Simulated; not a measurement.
**The substitutional impurity Cs_Al in AlN (P6_3mc) at charge +1**

One charge state (+1) of a substitutional impurity in AlN (P6_3mc), run in a cell of 72 host atoms with 1 Al taken out and 1 Cs put in.

Method: plane-wave PAW DFT, r2SCAN; relaxation and single points of a defect supercell at fixed charge in a uniform background.

## (1) The structure

The cell holds 72 atoms: 35 Al, 36 N and 1 Cs. Its edges and angles: a = 9.320 Å, b = 9.320 Å, c = 9.956 Å, α = 90.0°, β = 90.0°, γ = 120.0°. It derives from AlN (space group P6_3mc). Nearest the centre at fractional (0.444, 0.556, 0.500): Cs34 at 0.00 Å, N11 at 1.89 Å, N43 at 1.89 Å, N35 at 1.89 Å, N40 at 1.90 Å, Al9 at 3.07 Å, Al13 at 3.07 Å, Al41 at 3.07 Å. The cell carries charge +1.

Structure file:

```xyz
72
Lattice="9.3196 0.0000 0.0000 -4.6598 8.0710 0.0000 0.0000 0.0000 9.9565" Properties=species:S:1:pos:R:3 pbc="T T T"
Al    1.5533    0.8968    2.4852
Al    0.0000    1.7936    4.9743
N     1.5533    0.8968    4.3848
N     0.0000    1.7936    1.8957
Al    1.5533    0.8968    7.4634
Al    0.0000    1.7936    9.9525
N     1.5533    0.8968    9.3631
N     0.0000    1.7936    6.8739
Al    0.0000    3.5871    2.4852
Al   -1.5533    4.4839    4.9743
N     0.0000    3.5871    4.3848
N    -1.5533    4.4839    1.8957
Al    0.0000    3.5871    7.4634
Al   -1.5533    4.4839    9.9525
N     0.0000    3.5871    9.3631
N    -1.5533    4.4839    6.8739
Al   -1.5533    6.2774    2.4852
Al   -3.1065    7.1742    4.9743
N    -1.5533    6.2774    4.3848
N    -3.1065    7.1742    1.8957
Al   -1.5533    6.2774    7.4634
Al   -3.1065    7.1742    9.9525
N    -1.5533    6.2774    9.3631
N    -3.1065    7.1742    6.8739
Al    4.6598    0.8968    2.4852
Al    3.1065    1.7936    4.9743
N     4.6598    0.8968    4.3848
N     3.1065    1.7936    1.8957
Al    4.6598    0.8968    7.4634
Al    3.1065    1.7936    9.9525
N     4.6598    0.8968    9.3631
N     3.1065    1.7936    6.8739
Al    3.1065    3.5871    2.4852
Cs    1.5533    4.4839    4.9743
N     3.1065    3.5871    4.3848
N     1.5533    4.4839    1.8957
Al    3.1065    3.5871    7.4634
Al    1.5533    4.4839    9.9525
N     3.1065    3.5871    9.3631
N     1.5533    4.4839    6.8739
Al    1.5533    6.2774    2.4852
Al    0.0000    7.1742    4.9743
N     1.5533    6.2774    4.3848
N     0.0000    7.1742    1.8957
Al    1.5533    6.2774    7.4634
Al    0.0000    7.1742    9.9525
N     1.5533    6.2774    9.3631
N     0.0000    7.1742    6.8739
Al    7.7663    0.8968    2.4852
Al    6.2130    1.7936    4.9743
N     7.7663    0.8968    4.3848
N     6.2130    1.7936    1.8957
Al    7.7663    0.8968    7.4634
Al    6.2130    1.7936    9.9525
N     7.7663    0.8968    9.3631
N     6.2130    1.7936    6.8739
Al    6.2130    3.5871    2.4852
Al    4.6598    4.4839    4.9743
N     6.2130    3.5871    4.3848
N     4.6598    4.4839    1.8957
Al    6.2130    3.5871    7.4634
Al    4.6598    4.4839    9.9525
N     6.2130    3.5871    9.3631
N     4.6598    4.4839    6.8739
Al    4.6598    6.2774    2.4852
Al    3.1065    7.1742    4.9743
N     4.6598    6.2774    4.3848
N     3.1065    7.1742    1.8957
Al    4.6598    6.2774    7.4634
Al    3.1065    7.1742    9.9525
N     4.6598    6.2774    9.3631
N     3.1065    7.1742    6.8739
```

Screening for the image-charge correction: ε∞ = (4.49, 4.49, 4.72), ε0 = (8.15, 8.15, 9.65), computed on the host (DFPT, PBEsol, on the r2SCAN cell), and a cell off the functional's own equilibrium shifts the ionic part.

The cell's shortest repeat is 9.3 Å.

The total moment is held at 3 μB.

## (2) Relaxation, r2SCAN

Each atom starts 0.05 Å or so off its site in a random direction: a symmetric start keeps its symmetry, and would miss off-centre moves and Jahn–Teller distortions. Forces are taken at one point at (¼, ¼, ¼). The cell holds 1 electron fewer than the neutral one, with a uniform background that keeps it neutral on the whole. The moment is locked at 3 μB to get this spin state; other moments, where tried, are runs of their own.

qp1_M3.relax/input.yaml

```yaml
crystal:
  lattice:
    - [3.10652185, 3.0e-08, 0.0]
    - [-1.55326095, 2.69032682, 0.0]
    - [0.0, 0.0, 4.97823886]
  atoms:
    - { symbol: Al, position: [0.66666667, 0.33333333, 0.49920333] }
    - { symbol: Al, position: [0.33333333, 0.66666667, 0.99920333] }
    - { symbol: "N", position: [0.66666667, 0.33333333, 0.88079667] }
    - { symbol: "N", position: [0.33333333, 0.66666667, 0.38079667] }
  supercell: [3, 3, 2]
  defects: [{ substitution: { at: 33, symbol: Cs } }]
total_charge: 1
basis:
  ecutwfc: 500
  xc_grid: 2
hamiltonian:
  xc: r2scan
  pseudopotentials: { kind: paw, paw: { folder: soft_1 } }
kpoints:
  mp_grid: { grid: [1, 1, 1], shift: [0.25, 0.25, 0.25] }
magnetization:
  spin_polarized: true
  initial_magnetization: 3
  spin_locking: { lock_magnetization: hard }
scf:
  occupations: { method: fixed }
  max_iter: 80
output:
  forces: true
  charged_corrections: { epsilon: [4.49, 4.49, 4.72], static_epsilon: [8.15, 8.15, 9.65] }
relax:
  f_tol: 0.02
  max_steps: 80
  random_displacement: { amplitude: 0.05, seed: 8894 }
checkpoint:
  write: "../qp1_M3.relax.run"
  compress: false
  write_wavefunctions: true
  write_every: 100000
```

Command:

```bash
$ dft run input.yaml --threads 4 --pin off --max-ram 15073MiB --backend cpu --events-out ev --progress --plain --runs-dir out
```

Numbers of over 12 decimals in the logs are rounded to 6 here.

The program printed:

```text
[... repeated set-up lines and file paths are left out, and long positions are rounded to six places ...]
Warning: This run holds its total moment fixed (magnetization.spin_locking.lock_magnetization: hard) and mixes its density by anderson or broyden (scf.mixing.algorithm, typed or taken by auto). [...]
Engine: dft, aarch64-unknown-linux-gnu
Pseudopotentials: kind: paw
Pseudopotential: Al, paw, valence charge 3, recommended cutoff 500 eV (meta_gga), soft_1/Al.paw
Pseudopotential: N, paw, valence charge 5, recommended cutoff 500 eV (meta_gga), soft_1/N.paw
Pseudopotential: Cs, paw, valence charge 9, recommended cutoff 500 eV (meta_gga), soft_1/Cs.paw
Functional definition: r2SCAN
  parameter k0 = 0.174
  parameter k1 = 0.065
  parameter a1 = 4.9479
  exchange = r2scan_x(k0 = k0, k1 = k1, a1 = a1)
  correlation = r2scan_c
Crystal: 72 atoms, lattice volume = 748.907 Å³
Basis set: ecut = 500 eV, 18913 PW (Γ), exchange–correlation on 144×144×150 points (8 copies of the dense FFT grid, shifted against one another)
Bands: 220, of which v1, the nominal top of the filled ones, is band 147 counted from 1 (146 counted from 0)
Symmetry: 1 space group operations
k-points: 1
Non-local potential: Al, projectors of the file, l = 0: 2, l = 1: 2, l = 2: 1
Non-local potential: N, projectors of the file, l = 0: 2, l = 1: 2, l = 2: 1
Non-local potential: Cs, projectors of the file, l = 0: 3, l = 1: 2, l = 2: 2, l = 3: 2
PAW form: soft (Blöchl's): semilocal exchange-correlation on the pseudo side does not see the compensation charge
PAW frozen core: Al, regenerated for the run's functional (the file was generated under x = pbe(κ = 0.804, μ = 0.219515), c = pbe(β = 0.066725))
PAW frozen core: N, regenerated for the run's functional (the file was generated under x = pbe(κ = 0.804, μ = 0.219515), c = pbe(β = 0.066725))
PAW frozen core: Cs, regenerated for the run's functional (the file was generated under x = pbe(κ = 0.804, μ = 0.219515), c = pbe(β = 0.066725))
PAW one-centre angular grid: Al, 302 points (default); XC on 160 Gauss nodes
PAW one-centre angular grid: N, 302 points (default); XC on 160 Gauss nodes
PAW one-centre angular grid: Cs, 302 points (default); XC on 160 Gauss nodes
Initial density: superposition of atomic densities (chi_scale 0.1, normalization cell, long waves kept (reshape's long-wave potential 0.18 eV rms))
Starting moments: Σ|m| = 3 μB on 72 of 72 sites
Initial wavefunctions: pseudopotential atomic-orbital guess
Functional: x = r2scan, c = r2scan; τ floored in thin density (d = 2e-4 eV/Å³)
SCF iter   1: F=—  HF=-38596.818038 eV  |F-HF|=—  |Δ(HF+E_count)|=         —  Δρ=7.05e-2 (↑7.05e-2 ↓6.83e-2)  dr2=1.74e2  dr2_τ=5.08e0  dr2_m=8.36e-1  M=3.000 μB ∫|m|=3.041 μB  β_m=1.20  ethr=3.10e-3  ⟨swp⟩=5.0  Hψ=1506  notcnv=0  defer=138
preconditioner: auto → Resta (q_TF=auto, 2.333 Å⁻¹)  ε∞=3.3  [insulator: Δε(μ)=1.392 eV  Ē_g=15.110 eV  n_scr=156 (ndim 8)  ℏωp=23.1 eV  f_vac=0.000  ε∞_Penn≈3.3]
spin=Collinear: Resta preconditioning applied to the charge; magnetization (m = ρ↑ − ρ↓) channel mixes plain (no charge-response kernel on spin).
SCF iter   2: F=—  HF=-38562.600495 eV  |F-HF|=—  |Δ(HF+E_count)|=    3.42e1  Δρ=3.56e-2 (↑3.56e-2 ↓3.54e-2)  dr2=4.80e1  dr2_τ=3.85e-1  dr2_m=1.67e-2  M=3.000 μB ∫|m|=3.183 μB  β_m=1.20  ethr=3.10e-3  ⟨swp⟩=3.0  Hψ=762  notcnv=0  defer=142  κ⁻¹=1.0e0(r=1)
SCF iter   3: F=—  HF=-38557.281135 eV  |F-HF|=—  |Δ(HF+E_count)|=    5.32e0  Δρ=1.76e-2 (↑1.76e-2 ↓1.75e-2)  dr2=6.13e0  dr2_τ=6.01e-2  dr2_m=8.93e-3  M=3.000 μB ∫|m|=3.248 μB  β_m=1.20  ethr=3.10e-3  ⟨swp⟩=3.0  Hψ=684  notcnv=0  defer=143  κ⁻¹=6.7e-2(r=2)
SCF iter   4: F=—  HF=-38557.888712 eV  |F-HF|=—  |Δ(HF+E_count)|=   6.08e-1  Δρ=1.19e-2 (↑1.19e-2 ↓1.17e-2)  dr2=2.11e0  dr2_τ=3.07e-2  dr2_m=3.17e-3  M=3.000 μB ∫|m|=3.205 μB  β_m=1.20  ethr=2.09e-3  ⟨swp⟩=2.0  Hψ=467  notcnv=0  defer=142  κ⁻¹=6.7e-3(r=3)
SCF iter   5: F=—  HF=-38558.055128 eV  |F-HF|=—  |Δ(HF+E_count)|=   1.66e-1  Δρ=2.02e-3 (↑1.86e-3 ↓2.02e-3)  dr2=7.29e-2  dr2_τ=1.30e-3  dr2_m=6.11e-3  M=3.000 μB ∫|m|=3.154 μB  β_m=1.20  ethr=7.21e-4  ⟨swp⟩=2.5  Hψ=460  notcnv=0  defer=143  κ⁻¹=5.5e-4(r=4)
SCF iter   6: F=—  HF=-38558.073501 eV  |F-HF|=—  |Δ(HF+E_count)|=   1.84e-2  Δρ=9.62e-4 (↑9.62e-4 ↓9.20e-4)  dr2=2.21e-2  dr2_τ=2.87e-4  dr2_m=2.08e-4  M=3.000 μB ∫|m|=3.161 μB  β_m=1.20  ethr=2.49e-5  ⟨swp⟩=2.0  Hψ=673  notcnv=0  defer=143  κ⁻¹=2.3e-4(r=5)
SCF iter   7: F=—  HF=-38558.075633 eV  |F-HF|=—  |Δ(HF+E_count)|=   2.13e-3  Δρ=4.89e-4 (↑4.43e-4 ↓4.89e-4)  dr2=3.15e-3  dr2_τ=6.67e-5  dr2_m=1.20e-4  M=3.000 μB ∫|m|=3.170 μB  β_m=1.20  ethr=7.53e-6  ⟨swp⟩=3.0  Hψ=607  notcnv=0  defer=143  κ⁻¹=1.6e-5(r=6)
SCF iter   8: F=—  HF=-38558.075891 eV  |F-HF|=—  |Δ(HF+E_count)|=   2.58e-4  Δρ=2.27e-4 (↑2.27e-4 ↓2.18e-4)  dr2=8.56e-4  dr2_τ=1.40e-5  dr2_m=6.15e-6  M=3.000 μB ∫|m|=3.164 μB  β_m=1.20  ethr=1.08e-6  ⟨swp⟩=2.0  Hψ=674  notcnv=0  defer=143  κ⁻¹=4.5e-6(r=7)
SCF iter   9: F=—  HF=-38558.076115 eV  |F-HF|=—  |Δ(HF+E_count)|=   2.24e-4  Δρ=8.86e-5 (↑8.62e-5 ↓8.86e-5)  dr2=1.79e-4  dr2_τ=2.21e-6  dr2_m=1.99e-6  M=3.000 μB ∫|m|=3.164 μB  β_m=1.20  ethr=2.92e-7  ⟨swp⟩=2.5  Hψ=561  notcnv=0  defer=143  κ⁻¹=1.3e-6(r=8)
SCF iter  10: F=—  HF=-38558.076154 eV  |F-HF|=—  |Δ(HF+E_count)|=   3.98e-5  Δρ=2.78e-5 (↑2.78e-5 ↓2.77e-5)  dr2=1.66e-5  dr2_τ=3.78e-7  dr2_m=6.55e-7  M=3.000 μB ∫|m|=3.164 μB  β_m=1.20  ethr=6.11e-8  ⟨swp⟩=2.0  Hψ=599  notcnv=0  defer=143  κ⁻¹=6.9e-7(r=8)
SCF iter  11: F=-38558.076152 eV  HF=-38558.076156 eV  |F-HF|=3.52e-6  |Δ(HF+E_count)|=   1.14e-6  Δρ=1.91e-5 (↑1.84e-5 ↓1.91e-5)  dr2=6.01e-6  dr2_τ=1.38e-7  dr2_m=9.95e-8  M=3.000 μB ∫|m|=3.164 μB  ethr=3.41e-9  ⟨swp⟩=3.0  Hψ=1034  notcnv=0
SCF 1 converged in 11 iterations: F = -38558.076152 eV  dr2 = 6.01e-6
  greatest PAW one-centre occupation: 0.953 electrons in one spin orbital (limit 2), on the Cs atom at site 33 (counted from 0), in its partial waves of l = 0
relax step   1: F+E_penalty+E_count = -38558.07615209 eV  Δ(F+E_penalty+E_count) = +0.000e0 eV  max|allowed force component| = 9.097e0 eV/Å  Δτ_max = 0.0000 Å  (11 SCF iters, dr2 threshold 1.00e-5 eV, accepted)
[... the SCF cycles and remarks between the steps are left out from here to the last step ...]
relax step   2: F+E_penalty+E_count = -38564.62021056 eV  Δ(F+E_penalty+E_count) = -6.544e0 eV  max|allowed force component| = 4.081e0 eV/Å  Δτ_max = 0.1949 Å  (9 SCF iters, dr2 threshold 1.00e-4 eV, accepted)
[...]
SCF iter   2: F=—  HF=-38568.193356 eV  |F-HF|=—  |Δ(HF+E_count)|=   3.09e-4  Δρ=6.45e-5 (↑6.45e-5 ↓5.25e-5)  dr2=7.39e-5  dr2_τ=5.10e-7  dr2_m=1.55e-6  M=3.000 μB ∫|m|=3.273 μB  β_m=1.20  ethr=6.27e-8  ⟨swp⟩=2.0  Hψ=751  notcnv=0  defer=140  κ⁻¹=1.0e0(r=1)
SCF iter   3: F=—  HF=-38568.192823 eV  |F-HF|=—  |Δ(HF+E_count)|=   5.32e-4  Δρ=3.80e-5 (↑3.65e-5 ↓3.80e-5)  dr2=3.02e-5  dr2_τ=1.94e-7  dr2_m=9.55e-8  M=3.000 μB ∫|m|=3.274 μB  β_m=1.20  ethr=2.52e-8  ⟨swp⟩=2.0  Hψ=416  notcnv=0  defer=138  κ⁻¹=6.0e-2(r=2)
SCF iter   4: F=—  HF=-38568.192822 eV  |F-HF|=—  |Δ(HF+E_count)|=   1.66e-6  Δρ=1.41e-5 (↑1.41e-5 ↓1.28e-5)  dr2=3.71e-6  dr2_τ=3.45e-8  dr2_m=5.90e-8  M=3.000 μB ∫|m|=3.274 μB  β_m=1.20  ethr=1.03e-8  ⟨swp⟩=2.0  Hψ=538  notcnv=0  defer=138  κ⁻¹=8.6e-3(r=3)
SCF iter   5: F=—  HF=-38568.192822 eV  |F-HF|=—  |Δ(HF+E_count)|=   3.65e-7  Δρ=6.47e-6 (↑6.47e-6 ↓6.28e-6)  dr2=8.45e-7  dr2_τ=8.02e-9  dr2_m=1.09e-8  M=3.000 μB ∫|m|=3.274 μB  β_m=1.20  ethr=1.27e-9  ⟨swp⟩=2.0  Hψ=558  notcnv=0  defer=138  κ⁻¹=2.8e-3(r=4)
SCF iter   6: F=—  HF=-38568.192822 eV  |F-HF|=—  |Δ(HF+E_count)|=   1.64e-7  Δρ=3.33e-6 (↑2.79e-6 ↓3.33e-6)  dr2=1.64e-7  dr2_τ=1.67e-9  dr2_m=2.35e-9  M=3.000 μB ∫|m|=3.274 μB  β_m=1.20  ethr=2.88e-10  ⟨swp⟩=2.0  Hψ=523  notcnv=0  defer=138  κ⁻¹=2.3e-4(r=5)
SCF iter   7: F=-38568.192822 eV  HF=-38568.192822 eV  |F-HF|=8.47e-9  |Δ(HF+E_count)|=   2.98e-8  Δρ=1.08e-6 (↑1.08e-6 ↓9.65e-7)  dr2=1.72e-8  dr2_τ=3.05e-10  dr2_m=3.92e-10  M=3.000 μB ∫|m|=3.274 μB  ethr=3.41e-11  ⟨swp⟩=3.0  Hψ=1034  notcnv=0
SCF 13 converged in 7 iterations: F = -38568.192822 eV  dr2 = 1.72e-8
relax step  13: F+E_penalty+E_count = -38568.19282230 eV  Δ(F+E_penalty+E_count) = -1.551e-4 eV  max|allowed force component| = 5.411e-3 eV/Å  Δτ_max = 0.0051 Å  (7 SCF iters, accepted)
NSCF: frozen V_eff on 1 k-points
the band table was solved once a step of the walk had ended and its energy, with any forces and stress, was formed, with the checks that follow a solve (2426 applications of the Hamiltonian). They found nothing against the state; [...]
iter 1 solved again at ethr=5.89e-12 eV; its pass at ethr=3.10e-3 eV (dr2=1.73e-8 eV) is discarded
SCF iter   1: F=—  HF=-38568.192822 eV  |F-HF|=—  |Δ(HF+E_count)|=         —  Δρ=1.08e-6 (↑1.08e-6 ↓9.65e-7)  dr2=1.72e-8  dr2_τ=3.05e-10  dr2_m=3.91e-10  M=3.000 μB ∫|m|=3.274 μB  β_m=1.20  ethr=5.89e-12  ⟨swp⟩=1.0  Hψ=1220  notcnv=0
SCF iter   2: F=-38568.192822 eV  HF=-38568.192822 eV  |F-HF|=5.40e-9  |Δ(HF+E_count)|=   4.85e-9  Δρ=7.29e-7 (↑7.29e-7 ↓7.24e-7)  dr2=9.42e-9  dr2_τ=1.11e-10  dr2_m=1.16e-11  M=3.000 μB ∫|m|=3.274 μB  ethr=5.88e-12  ⟨swp⟩=2.0  Hψ=741  notcnv=0
SCF 14 converged in 2 iterations: F = -38568.192822 eV  dr2 = 9.42e-9
NSCF: frozen V_eff on 1 k-points
the band table was solved once a step of the walk had ended and its energy, with any forces and stress, was formed, with the checks that follow a solve (1601 applications of the Hamiltonian). They found nothing against the state; [...]
SCF converged after 2 iterations
Stability not checked: this state was not tested for a lower state beside it, because the mixer in use, unlike msr1, does not test its closes by its own steps (another_mixer; see scf.mixing.algorithm and scf.lower_state_search)
Magnetization: 3.0000 μB (148.0000 up, 145.0000 down)
Absolute magnetization: 3.2736 μB (∫|ρ↑−ρ↓|, with the PAW one-centre terms)
Spin contamination: 0.0190 ħ² per cell (⟨S²⟩ above its minimum at these occupations)
Per-site moments (μB) at R_I (Å): [(2.5991874987030502e-5, 0.769931), (-0.00130325, 0.761484), (0.00301232, 0.772770), [... 69 left out ...]
Free energy (F): -38568.192822 eV
Harris-Foulkes:  -38568.192822 eV  (|F-HF|=5.40e-9)
Internal energy: -38568.192822 eV  (E = F + TS)
E sigma→0 (E₀):  -38568.192822 eV
Fermi energy:    7.987391 (↑ 7.979387, ↓ 7.987391) eV
--- Per-component energies (eV) ---
  E_band       = 466.690683
  E_kinetic    = 5812.623556
  E_local      = -7575.395037  (includes V_loc(G=0)·N_el)
  E_nonlocal   = 1590.439344
  E_hartree    = 2829.180374
  E_xc         = -3599.412781
  E_vxc        = -4360.640724  (∫ρ·V_xc dr)
  E_paw        = -26392.762632  (= ΣΔE_a)
  E_vpaw       = -889.571776  (= ΣTr[D̂ρ^β])
  E_aug_tail   = 0.000341  (compensation charges beyond the density's cutoff)
  E_vtau       = 230.874542  (kinetic-family band-sum trace: ∫τ·v_τ [+ j·A + Jᵃ·Aᵃ] dr)
  E_ewald      = -11229.747751
  E_core_change = -3.118236  (= ΣΔE_core)
  E_smearing   = -0.000000  (= −TS)
  E_closure    = 0.000000  (closes the sum)
  E_deformation_potential = 17.741588  (in the stress; not in F)
  Σ components = -38568.192822   (vs F -38568.192822, Δ=0.00e0)
--- Forces (eV/Å), atoms counted from 1 ---
  atom   1  Al    -0.00050018    -0.00010953     0.00016534
  atom   2  Al     0.00154409    -0.00017617     0.00169399
  [... 6 atoms left out ...]
  atom   9  Al    -0.00334276     0.00011356    -0.00318384
  [... 1 atom left out ...]
  atom  11  N     -0.00188177    -0.00066286    -0.00094459
  [... 1 atom left out ...]
  atom  13  Al     0.00178355    -0.00271695    -0.00004404
  [... 20 atoms left out ...]
  atom  34  Cs    -0.00147184    -0.00037632     0.00492445
  atom  35  N      0.00038716     0.00099227    -0.00155281
  [... 1 atom left out ...]
  atom  37  Al    -0.00115498     0.00096687    -0.00320283
  [... 2 atoms left out ...]
  atom  40  N      0.00223198    -0.00144680    -0.00574206
  atom  41  Al    -0.00036958     0.00148613    -0.00270734
  [... 1 atom left out ...]
  atom  43  N      0.00132334     0.00181960    -0.00128713
  [... 1 atom left out ...]
  atom  45  Al     0.00305543    -0.00027043    -0.00168259
  [... 27 atoms left out ...]
  max |Σ_I F_I| component: 3.53e-2 eV/Å
--- Charged-cell corrections in eV (Makov–Payne, q = +1.000 e, ε = [8.150, 8.150, 9.650]) ---
  F (periodic)     = -38568.192822  (uncorrected; the corrections below are reported, never added to it)
  E_corr1          = +0.262777  (monopole, q²α_M/2ε̄L, of the cell on which ε is isotropic)
  F Makov-Payne    = -38567.930045  (F + E_corr1; no measured alignment; for a localised charge, not one spread in a band: unchecked)
  no potential alignment in this run, which stands beside a crystal: run the host's input off dft write-host-input, and read the two finished runs by dft place-levels (neither reads a slab, a wire or a sheet, whose cell leaves a vacuum)
--- Band table (eV) ---
  k-point 0 ↑: bands = ["-13.9323", "-8.6921", "-8.4306", "-8.2592", [... 212 left out ...] "18.3056", "18.4037", "18.5333", "18.6372"]
  k-point 0 ↓: bands = ["-13.6073", "-8.4498", "-8.1834", "-8.1082", [... 212 left out ...] "18.3434", "18.4349", "18.6094", "18.7138"]
--- Relaxed structure (13 steps of the walk, 11 accepted, 0 SCFs on fresh bases) ---
  F+E_penalty+E_count = -38568.19282230 eV   max|allowed force component| = 5.411e-3 eV/Å
  atoms:
    - { symbol: Al, position: [0.221537, 0.109941, 0.248578] }
    - { symbol: Al, position: [0.103417, 0.212655, 0.501279] }
    [... 6 atoms left out ...]
    - { symbol: Al, position: [0.217124, 0.441661, 0.228757] }
    [... 1 atom left out ...]
    - { symbol: N, position: [0.167375, 0.416578, 0.418050] }
    [... 1 atom left out ...]
    - { symbol: Al, position: [0.215310, 0.440896, 0.766242] }
    [... 20 atoms left out ...]
    - { symbol: Cs, position: [0.443357, 0.556449, 0.506769] }
    - { symbol: N, position: [0.581294, 0.418346, 0.418218] }
    [... 1 atom left out ...]
    - { symbol: Al, position: [0.558533, 0.441093, 0.766144] }
    [... 2 atoms left out ...]
    - { symbol: N, position: [0.444261, 0.555326, 0.763037] }
    - { symbol: Al, position: [0.557972, 0.782531, 0.228757] }
    [... 1 atom left out ...]
    - { symbol: N, position: [0.583110, 0.832317, 0.418004] }
    [... 1 atom left out ...]
    - { symbol: Al, position: [0.558688, 0.784305, 0.766227] }
    [... 27 atoms left out ...]
```

Wall time 6.2 min (4 threads of Arm Neoverse V1, shared host); peak memory 2.7 GiB.

Step by step:

```csv
step,energy less that of the first step (eV),largest force component (eV/Å)
1,0.0000,9.0970
2,-6.5441,4.0811
3,-8.4926,3.4726
4,-9.7791,0.6766
5,-10.0078,0.5358
6,-10.0154,0.9904
7,-10.1038,0.2764
8,-10.1156,0.0991
9,-10.1155,0.0608
10,-10.1156,0.0991
11,-10.1155,0.0608
12,-10.1165,0.0324
13,-10.1167,0.0054
```

Relaxation steps 9, 11 were tried and not accepted.

The atoms that moved most (Å, from the sites as typed, ahead of the random displacement, the mean shift of all atoms taken out):

| atom | dx | dy | dz | length |
| --- | --- | --- | --- | --- |
| N40 | 0.001 | -0.001 | 0.724 | 0.724 |
| N43 | 0.004 | 0.441 | -0.222 | 0.494 |
| N11 | -0.380 | -0.224 | -0.221 | 0.493 |
| N35 | 0.363 | -0.210 | -0.220 | 0.473 |
| Al38 | 0.000 | 0.000 | -0.216 | 0.216 |
| Al41 | 0.002 | 0.039 | -0.206 | 0.210 |
| Al9 | -0.033 | -0.021 | -0.206 | 0.210 |
| Al33 | 0.032 | -0.019 | -0.206 | 0.209 |

The largest force component ends at 0.0054 eV/Å, within the tolerance of 0.02 eV/Å. The energy fell by 10.12 eV, counted from the randomly displaced start.

Neighbours of Cs34 at the end:

```
atom  distance (Å)
 N43         2.396
 N35         2.396
 N11         2.396
 N40         2.552
Al45         3.171
Al13         3.172
Al42         3.173
Al10         3.174
 N36         3.174
Al37         3.183
Al66         3.186
 Al2         3.187
Al58         3.194
Al26         3.194
```

(Continued in part 2 of 2.)

[Logs are printed without paths, hosts, clocks, repeated set-up lines and the standing remarks that a program may print on its own settings, such as how far it seeks lower states.]

[Hosts, paths, dates, database ids (printed as entryN), source tags and the programs' standing remarks are cut or masked in the printed files.]

[A defect's name tells the site on which it was built; relaxed atoms can leave that site.]

[For some hosts the program warned that the k-mesh of the response run may be too coarse for force constants and the static dielectric constant; such warnings are not shown here.]
